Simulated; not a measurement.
# Simulated XPS, UPS and emission spectra of HgS, part 3 of 3

Aim: the valence spectrum of HgS from He I to hard X-rays, and which orbitals make each feature.

DFT, PBE, plane-wave PAW, default files, scalar-relativistic (the session's first sound run).

So far. Step 3 (With spin–orbit coupling): At this level the gap is 1.39 eV on the path. Step 4 (With RPBE): At this level the gap is 1.49 eV on the path.

## (5) With LDA

This step: DFT, LDA, plane-wave PAW, default files, scalar-relativistic.

The run is repeated with LDA on the same cell, to see how much the levels hang on the functional.

Contents of input.yaml:

```yaml
crystal:
  lattice:
    - [4.145, 0.0, 0.0]
    - [-2.0725, 3.5896752987, 0.0]
    - [0.0, 0.0, 9.496]
  atoms:
    - { symbol: Hg, position: [0.2802, 0.2802, 0.0] }
    - { symbol: Hg, position: [0.0, 0.7198, 0.3333333333] }
    - { symbol: Hg, position: [0.7198, 0.0, 0.6666666667] }
    - { symbol: S, position: [0.5111, 0.5111, 0.5] }
    - { symbol: S, position: [0.0, 0.4889, 0.8333333333] }
    - { symbol: S, position: [0.4889, 0.0, 0.1666666667] }
kpoints:
  mp_grid: { grid: [6, 6, 4] }
  band_path:
    path:
      - [[0.0, 0.0, 0.0], [0.5, 0.0, 0.0], [0.333333, 0.333333, 0.0], [0.0, 0.0, 0.0], [0.0, 0.0, 0.5], [0.5, 0.0, 0.5], [0.333333, 0.333333, 0.5], [0.0, 0.0, 0.5]]
      - [[0.5, 0.0, 0.5], [0.5, 0.0, 0.0]]
      - [[0.333333, 0.333333, 0.5], [0.333333, 0.333333, 0.0]]
    npoints: 10
scf:
  occupations: { method: fermi_dirac, width: 0.02 }
  n_extra_bands: 16
hamiltonian:
  xc: lda
  pseudopotentials: { kind: paw }
output:
  forces: true
  stress: true
  dos:
    projected: true
    de: 0.05
    e_range: [-30, 12]
    nscf_kmesh: { grid: [12, 12, 6] }
  fatbands: true
```

Started as:

```console
dft run input.yaml --threads 2 --pin off --max-ram 4096MiB --backend cpu --events-out ev --progress --plain --runs-dir out
```

Numbers of over 12 decimals in the logs are rounded to 6 here.

Log:

```text
[...]
Crystal: 6 atoms, lattice volume = 141.293 Å³
Basis set: ecut = 420 eV, 2683 PW (Γ)
Bands: 55, of which v1, the nominal top of the filled ones, is band 39 counted from 1 (38 counted from 0)
Symmetry: 6 space group operations
[...]
k-points: 24 of 144 (time reversal used)
[...]
SCF iter   1: F=—  HF=-43176.830159 eV  |F-HF|=—  |Δ(HF+E_count)|=         —  Δρ=5.67e-3  dr2=4.46e-2  ethr=1.77e-3  ⟨swp⟩=6.3  Hψ=5678  notcnv=0  defer=100
[...]
SCF iter   7: F=-43176.815036 eV  HF=-43176.815036 eV  |F-HF|=1.34e-9  |Δ(HF+E_count)|=   5.17e-8  Δρ=1.90e-6  dr2=4.66e-9  ethr=1.28e-10  ⟨swp⟩=11.6  Hψ=6157  notcnv=0
SCF 1 converged in 7 iterations: F = -43176.815036 eV  dr2 = 4.66e-9
[...]
SCF converged after 7 iterations
Free energy (F): -43176.815036 eV
[...]
Internal energy: -43176.815036 eV  (E = F + TS)
E sigma→0 (E₀):  -43176.815036 eV
Fermi energy:    9.305489 eV
[...]
--- Forces (eV/Å), atoms counted from 1 ---
  atom   1  Hg    -0.00990284    -0.01715223    -0.00000000
  atom   2  Hg    -0.00990284     0.01715223     0.00000000
  atom   3  Hg     0.01980569    -0.00000000    -0.00000000
  atom   4  S     -0.02475603    -0.04287871     0.00000000
  atom   5  S     -0.02475603     0.04287871    -0.00000000
  atom   6  S      0.04951207     0.00000000     0.00000000
  max |Σ_I F_I| component: 9.71e-17 eV/Å
--- Stress (GPa, compression-positive) ---
       -1.627858       0.000000       0.000000
        0.000000      -1.627858      -0.000000
        0.000000       0.000000      -2.017072
  P = ⅓ Tr σ = -1.7576 GPa (-17.576 kbar)
--- Band table (eV; the first three rows and the last of 24) ---
  k-point 0: bands = [... 35 lower, 7.1982, 8.3033, 8.6171, 8.6171, 9.9372, 11.8099, 11.8099, 13.3823, ... 12 higher]
  k-point 1: bands = [... 35 lower, 7.3316, 8.4482, 8.5681, 8.6510, 10.1897, 11.5270, 11.5783, 13.3023, ... 12 higher]
  k-point 2: bands = [... 35 lower, 7.3172, 8.5463, 8.6131, 8.6131, 10.8381, 10.8381, 11.4212, 13.3296, ... 12 higher]
  k-point 23: bands = [... 35 lower, 6.5730, 6.6291, 6.6291, 8.0115, 11.2546, 11.9135, 11.9135, 13.3850, ... 12 higher]
```

The job ended after 61 s (2 threads of Arm Neoverse V2, shared host; peak memory 0.62 GiB).

This step gave:

* free energy: -43176.8150 eV
* Fermi energy: 9.305 eV
* pressure: -1.758 GPa
* gap on the k-mesh: 1.286 eV
* share of occupied states in no projected shell: 0.0104 of the occupied states in the window
* gap on the path: 1.286 eV
* least direct gap on the path: 1.320 eV
* valence top on path: 2.00e-4 eV

Electronic bands along the path, in eV, zero at the valence-band maximum; v1 is the highest filled band, c1 the lowest empty one:

```csv
point,v4,v3,v2,v1,c1,c2,c3,c4
Γ,-1.45,-0.35,-0.03,-0.03,1.29,3.16,3.16,4.73
halfway,-1.57,-1.16,-0.56,-0.28,2.23,2.99,3.63,3.74
M,-2.07,-1.13,-0.77,-0.69,1.59,2.84,2.88,3.21
halfway,-1.85,-1.26,-0.98,-0.98,1.87,2.69,3.37,4.11
K,-2.69,-1.37,-0.85,-0.85,2.27,2.62,2.62,5.41
halfway,-1.56,-1.23,-1.12,-0.27,2.65,2.83,3.46,4.33
Γ,-1.45,-0.35,-0.03,-0.03,1.29,3.16,3.16,4.73
halfway,-1.32,-0.20,-0.08,0.00,1.54,2.88,2.93,4.65
A,-1.33,-0.10,-0.04,-0.04,2.19,2.19,2.77,4.68
halfway,-1.55,-0.93,-0.70,-0.31,2.35,2.78,3.41,3.94
L,-1.88,-1.79,-0.77,-0.72,1.89,2.58,2.94,3.89
halfway,-2.23,-1.98,-1.14,-0.55,2.30,2.60,3.53,3.83
H,-2.08,-2.02,-2.02,-0.64,2.60,3.26,3.26,4.73
halfway,-1.54,-1.01,-0.83,-0.53,2.50,2.70,3.51,4.47
A,-1.33,-0.10,-0.04,-0.04,2.19,2.19,2.77,4.68
jump to L,-1.88,-1.79,-0.77,-0.72,1.89,2.58,2.94,3.89
halfway,-1.95,-1.53,-0.86,-0.62,1.99,2.23,3.15,3.53
M,-2.07,-1.13,-0.77,-0.69,1.59,2.84,2.88,3.21
jump to H,-2.08,-2.02,-2.02,-0.64,2.60,3.26,3.26,4.73
halfway,-2.31,-1.65,-1.50,-0.59,2.48,2.64,3.12,5.00
K,-2.69,-1.37,-0.85,-0.85,2.27,2.62,2.62,5.41
```

Of the projections kept (Hg s, Hg d, S s, S p, not projected), the largest for each band there; the rest of the weight can lie on other orbitals:

```csv
point,v4,v3,v2,v1,c1,c2,c3,c4
Γ,S p 0.95,S p 0.93,S p 0.88,S p 0.88,S p 0.51,not projected 0.50,not projected 0.50,not projected 0.55
M,S p 0.93,S p 0.85,S p 0.84,S p 0.84,S p 0.36,not projected 0.35,S p 0.40,not projected 0.89
K,S p 0.82,S p 0.89,S p 0.84,S p 0.84,Hg s 0.35,S p 0.37,S p 0.37,not projected 0.71
Γ,S p 0.95,S p 0.93,S p 0.88,S p 0.88,S p 0.51,not projected 0.50,not projected 0.50,not projected 0.55
A,S p 0.88,S p 0.91,S p 0.86,S p 0.86,S p 0.44,S p 0.44,not projected 1.00,Hg s 0.44
L,S p 0.71,S p 0.84,S p 0.77,S p 0.84,S p 0.40,S p 0.53,not projected 0.92,not projected 0.41
```

Side by side:

```csv
quantity,this run,base run,difference
gap on the path (eV),1.2859,1.4138,-0.128
least direct gap on the path (eV),1.3201,1.448,-0.128
gap on the k-mesh (eV),1.2862,1.4140,-0.128
```

One result that differs is the gap on the path, 1.29 eV against 1.41 eV.

At this level the gap is 1.29 eV on the path.

## (6) Norm-conserving files

This step: DFT, PBE, plane waves, norm-conserving files, scalar-relativistic.

Norm-conserving files need a higher cutoff and test the potentials from another side.

Edit input.yaml of step 5 so:

```diff
@@ -24,4 +24,4 @@
 hamiltonian:
-  xc: lda
-  pseudopotentials: { kind: paw }
+  xc: pbe
+  pseudopotentials: { kind: nc }
 output:
```

Log:

```text
[...]
Crystal: 6 atoms, lattice volume = 141.293 Å³
Basis set: ecut = 897.975746 eV, 8621 PW (Γ), exchange–correlation on 90×90×192 points (8 copies of the dense FFT grid, shifted against one another)
Bands: 55, of which v1, the nominal top of the filled ones, is band 39 counted from 1 (38 counted from 0)
Symmetry: 6 space group operations
[...]
k-points: 24 of 144 (time reversal used)
[...]
SCF iter   1: F=—  HF=-14491.560046 eV  |F-HF|=—  |Δ(HF+E_count)|=         —  Δρ=3.08e-2  dr2=1.19e0  ethr=3.10e-3  ⟨swp⟩=8.2  Hψ=6742  notcnv=0  defer=102
[...]
SCF iter   8: F=-14491.262092 eV  HF=-14491.262092 eV  |F-HF|=4.15e-9  |Δ(HF+E_count)|=   4.37e-7  Δρ=2.95e-6  dr2=6.64e-9  ethr=1.28e-10  ⟨swp⟩=16.5  Hψ=9697  notcnv=0
SCF 1 converged in 8 iterations: F = -14491.262092 eV  dr2 = 6.64e-9
[...]
SCF converged after 8 iterations
Free energy (F): -14491.262092 eV
[...]
Internal energy: -14491.262092 eV  (E = F + TS)
E sigma→0 (E₀):  -14491.262092 eV
Fermi energy:    9.672812 eV
[...]
--- Forces (eV/Å), atoms counted from 1 ---
  atom   1  Hg    -0.00675045    -0.01169212    -0.00000000
  atom   2  Hg    -0.00675045     0.01169212    -0.00000000
  atom   3  Hg     0.01350090     0.00000000    -0.00000000
  atom   4  S     -0.17323408    -0.30005023     0.00000000
  atom   5  S     -0.17323408     0.30005023     0.00000000
  atom   6  S      0.34646816     0.00000000     0.00000000
  max |Σ_I F_I| component: 5.55e-17 eV/Å
--- Stress (GPa, compression-positive) ---
        4.093879       0.000000       0.000000
        0.000000       4.093879       0.000000
        0.000000       0.000000       4.518364
  P = ⅓ Tr σ = 4.2354 GPa (42.354 kbar)
--- Band table (eV; the first three rows and the last of 24) ---
  k-point 0: bands = [... 35 lower, 7.5441, 8.6034, 8.9224, 8.9224, 10.3652, 12.3097, 12.3097, 13.8519, ... 12 higher]
  k-point 1: bands = [... 35 lower, 7.6746, 8.7531, 8.8725, 8.9565, 10.6262, 11.9858, 12.1151, 13.7428, ... 12 higher]
  k-point 2: bands = [... 35 lower, 7.6400, 8.8500, 8.9184, 8.9184, 11.2842, 11.2842, 11.9661, 13.7659, ... 12 higher]
  k-point 23: bands = [... 35 lower, 6.9166, 6.9911, 6.9911, 8.3707, 11.6915, 12.3454, 12.3454, 13.8905, ... 12 higher]
```

Run time: 3.8 min. Hardware: 2 threads; peak memory 1.4 GiB; 7.6 min of CPU time.

Numbers from this step:

- free energy: -14491.2621 eV
- Fermi energy: 9.673 eV
- pressure: 4.235 GPa
- gap on the k-mesh: 1.409 eV
- share of occupied states in no projected shell: 0.0092 of the occupied states in the window
- gap on the path: 1.409 eV
- least direct gap on the path: 1.443 eV

Electronic bands along the path, in eV, zero at the valence-band maximum; v1 is the highest filled band, c1 the lowest empty one:

```csv
point,v4,v3,v2,v1,c1,c2,c3,c4
Γ,-1.41,-0.35,-0.03,-0.03,1.41,3.35,3.35,4.89
halfway,-1.55,-1.12,-0.55,-0.26,2.39,3.12,3.78,3.95
M,-2.04,-1.11,-0.75,-0.67,1.77,3.01,3.02,3.42
halfway,-1.81,-1.23,-0.95,-0.94,2.04,2.84,3.51,4.29
K,-2.63,-1.34,-0.82,-0.82,2.45,2.77,2.77,5.58
halfway,-1.54,-1.19,-1.07,-0.26,2.80,2.96,3.60,4.52
Γ,-1.41,-0.35,-0.03,-0.03,1.41,3.35,3.35,4.89
halfway,-1.28,-0.20,-0.08,0.00,1.67,3.03,3.16,4.79
A,-1.32,-0.11,-0.04,-0.04,2.33,2.33,3.01,4.81
halfway,-1.52,-0.91,-0.69,-0.29,2.51,2.93,3.56,4.15
L,-1.81,-1.76,-0.74,-0.69,2.04,2.70,3.16,4.06
halfway,-2.17,-1.92,-1.11,-0.52,2.46,2.73,3.68,4.02
H,-2.04,-1.97,-1.97,-0.59,2.73,3.39,3.39,4.93
halfway,-1.51,-1.00,-0.81,-0.50,2.65,2.85,3.64,4.66
A,-1.32,-0.11,-0.04,-0.04,2.33,2.33,3.01,4.81
jump to L,-1.81,-1.76,-0.74,-0.69,2.04,2.70,3.16,4.06
halfway,-1.91,-1.48,-0.84,-0.60,2.13,2.40,3.35,3.69
M,-2.04,-1.11,-0.75,-0.67,1.77,3.01,3.02,3.42
jump to H,-2.04,-1.97,-1.97,-0.59,2.73,3.39,3.39,4.93
halfway,-2.26,-1.60,-1.46,-0.56,2.63,2.80,3.26,5.20
K,-2.63,-1.34,-0.82,-0.82,2.45,2.77,2.77,5.58
```

Of the projections kept (Hg s, Hg d, S s, S p, not projected), the largest for each band there; the rest of the weight can lie on other orbitals:

```csv
point,v4,v3,v2,v1,c1,c2,c3,c4
Γ,Hg s 0.39,S p 0.93,S p 0.88,S p 0.88,S p 0.48,not projected 0.47,not projected 0.47,not projected 0.58
M,S p 0.94,S p 0.86,S p 0.84,S p 0.84,S p 0.37,S p 0.39,Hg s 0.33,not projected 0.91
K,S p 0.83,S p 0.89,S p 0.84,S p 0.84,Hg s 0.36,S p 0.37,S p 0.37,not projected 0.73
Γ,Hg s 0.39,S p 0.93,S p 0.88,S p 0.88,S p 0.48,not projected 0.47,not projected 0.47,not projected 0.58
A,S p 0.88,S p 0.91,S p 0.86,S p 0.86,S p 0.43,S p 0.43,not projected 1.00,Hg s 0.45
L,S p 0.71,S p 0.85,S p 0.78,S p 0.84,S p 0.39,S p 0.52,not projected 0.92,not projected 0.39
```

The DOS has structure finer than the step of the table below, so its rows give means over 1 eV, whole bins alone (the curve runs from -14.8 to 10.1 eV). Peaks (eV: height): total -12.0: 8.84, -6.4: 19.7, -5.8: 47.7, -4.1: 9.33; Hg 5d -6.4: 17.7, -5.8: 47.0; S 3p -4.1: 3.46, -1.8: 5.09, -1.1: 4.88, -0.5: 6.21; S 3s -12.7: 5.98, -12.0: 8.35; Hg 6s -4.1: 3.36, -3.6: 1.70, 2.5: 1.57, 3.5: 1.85.

* holds the states left over by the projection beside any projected weight of its own. The DOS by E, zero at the valence-band maximum; means over each step; values in states/eV/cell:

```csv
E (eV),total,Hg 5d,S 3p,S 3s,Hg 6s,Hg 6p*
-14,0,0,0,0,0,0
-13,3.02,0.352,0.0396,2.23,0.389,0.00120
-12,2.98,0.170,0.0281,2.66,0.106,0.00484
-11,0,0,0,0,0,0
-10,0,0,0,0,0,0
-9,0,0,0,0,0,0
-8,1.44,0.998,0.338,0.0219,0.0760,0.00929
-7,8.38,6.84,1.15,0.219,0.137,0.0316
-6,19.9,19.0,0.564,0.194,0.0965,0.0309
-5,0.438,0.286,0.0612,0.0360,0.0526,0.00175
-4,5.10,1.04,2.09,0.169,1.75,0.0414
-3,2.43,0.190,1.76,0.0947,0.316,0.0675
-2,4.16,0.268,3.53,0.0527,0.174,0.140
-1,4.84,0.399,4.07,0.0370,0.165,0.166
0,1.34,0.126,1.14,0.00346,0.0454,0.0309
1,0.00579,6.2e-4,0.00260,8.0e-4,0.00165,1.2e-4
2,1.48,0.0720,0.585,0.0841,0.518,0.225
3,3.38,0.111,1.24,0.118,1.17,0.735
4,2.79,0.0471,0.577,0.0300,0.525,1.61
5,2.42,0.0104,0.141,0.00559,0.0889,2.17
6,3.59,0.0172,0.170,0.00798,0.122,3.27
7,4.14,0.0228,0.180,0.00820,0.135,3.79
8,2.05,0.00447,0.0362,0.00143,0.0184,1.99
9,3.07,0.00332,0.0365,0.00145,0.00957,3.02
```

The two runs compared:

```csv
quantity,this run,base run,difference
gap on the path (eV),1.4085,1.4138,-0.00530
least direct gap on the path (eV),1.4427,1.448,-0.00530
gap on the k-mesh (eV),1.4087,1.4140,-0.00529
```

The gap on the path, least direct gap on the path and gap on the k-mesh move by 0.01 eV at most against the base run, so this change doesn't matter for them.

## (7) Another try

In this try the input is made faulty on purpose, to show what that does.

This step: DFT, PBE, plane-wave PAW, default files, scalar-relativistic; changed: hamiltonian.hubbard = {"sites": [{"species": "Hg", "l": "f", "u_eff": 30.0}]}, scf.max_iter = 75.

Edit input.yaml of step 6 so:

```diff
@@ -14,8 +14,2 @@
   mp_grid: { grid: [6, 6, 4] }
-  band_path:
-    path:
-      - [[0.0, 0.0, 0.0], [0.5, 0.0, 0.0], [0.333333, 0.333333, 0.0], [0.0, 0.0, 0.0], [0.0, 0.0, 0.5], [0.5, 0.0, 0.5], [0.333333, 0.333333, 0.5], [0.0, 0.0, 0.5]]
-      - [[0.5, 0.0, 0.5], [0.5, 0.0, 0.0]]
-      - [[0.333333, 0.333333, 0.5], [0.333333, 0.333333, 0.0]]
-    npoints: 10
 scf:
@@ -23,5 +17,7 @@
   n_extra_bands: 16
+  max_iter: 75
 hamiltonian:
   xc: pbe
-  pseudopotentials: { kind: nc }
+  pseudopotentials: { kind: paw }
+  hubbard: { sites: [{ species: Hg, l: f, u_eff: 30.0 }] }
 output:
@@ -34,2 +30 @@
     nscf_kmesh: { grid: [12, 12, 6] }
-  fatbands: true
```

Log:

```text
Error: inconsistent input (hamiltonian.hubbard.sites[].l, hamiltonian.hubbard.sites[].shell): hamiltonian.hubbard: the Hg pseudopotential carries no l=3 pseudo-atomic shell — pick an l its table provides
```

Run time: 0.08 s. Hardware: 2 threads; peak memory 0.076 GiB.

The program refused the input before any cycle.

The program's message: “Error: inconsistent input (hamiltonian.hubbard.sites[].l, hamiltonian.hubbard.sites[].shell): hamiltonian.hubbard: the Hg pseudopotential carries no l=3 pseudo-atomic shell — pick an l its table provi …”

The change that led to it: hamiltonian.hubbard.

## (8) Outcome

| Quantity | Value |
| --- | --- |
| least gap on the mesh and the path | 1.41 eV |
| strongest listed peak within 13 eV of the zero, at 1486.7 eV | 6.0 eV binding, mostly Hg 5d |
| Hg 5d centre of the filled part | -6.15 eV (9.9 states an atom) |
| PBE (62 s on 2 threads) | gap 1.41 eV, highest Al Kα peak within 13 eV at 6.0 eV (Hg 5d) |
| spin–orbit (7.4 min on 2 threads) | gap 1.39 eV, highest Al Kα peak within 13 eV at 7.2 eV (Hg 5d) |
| RPBE (62 s on 2 threads) | gap 1.49 eV, highest Al Kα peak within 13 eV at 6.0 eV (Hg 5d) |
| LDA (61 s on 2 threads) | gap 1.29 eV, highest Al Kα peak within 13 eV at 6.0 eV (Hg 5d) |
| norm-conserving files (3.8 min on 2 threads) | gap 1.41 eV, highest Al Kα peak within 13 eV at 6.0 eV (Hg 5d) |

In words: HgS is an insulator or semiconductor at the base level (gap 1.41 eV), and its valence spectrum changes with photon energy as the shells' cross sections do. At 1486.7 eV the valence spectrum has its highest listed peak within 13 eV at 6.0 eV (Hg 5d). The shell named is the one with most of the intensity, cross sections included, not always the one with most states there. With spin-orbit coupling on, the gap on the path stays within 0.02 eV. With RPBE, the gap on the path moves from 1.41 to 1.49 eV. With LDA, the gap on the path moves from 1.41 to 1.29 eV. With potentials nc, the gap on the path stays within 0.02 eV. At 40.8 eV the area is led by Hg 5d (97 %), at 9251.7 eV by Hg 5d (86 %). These are Kohn–Sham levels; self-energy shifts and satellites are missing. Semilocal functionals underbind filled localised shells, so the Hg 5d peak should lie deeper in a measurement, and spin–orbit coupling splits d and f lines of heavy atoms. Each run has its own recipe for the spectra (widths, photon energies, in some runs the light), so peak heights and places can differ between runs for that reason too. Semilocal Kohn–Sham gaps are too small as a rule.

[Logs are printed without paths, hosts, clocks, repeated set-up lines and the standing remarks that a program may print on its own settings, such as how far it seeks lower states.]

[Hosts, paths, dates, database ids (printed as entryN), source tags and the programs' standing remarks are cut or masked in the printed files.]

[Maps of the electrostatic potential energy from the program leave out the sawtooth potential of an applied field or a dipole correction, so their vacuum need not be flat; work functions include it.]

[Peak lists hold at most the 14 tallest peaks of each spectrum; further lines can be left out.]
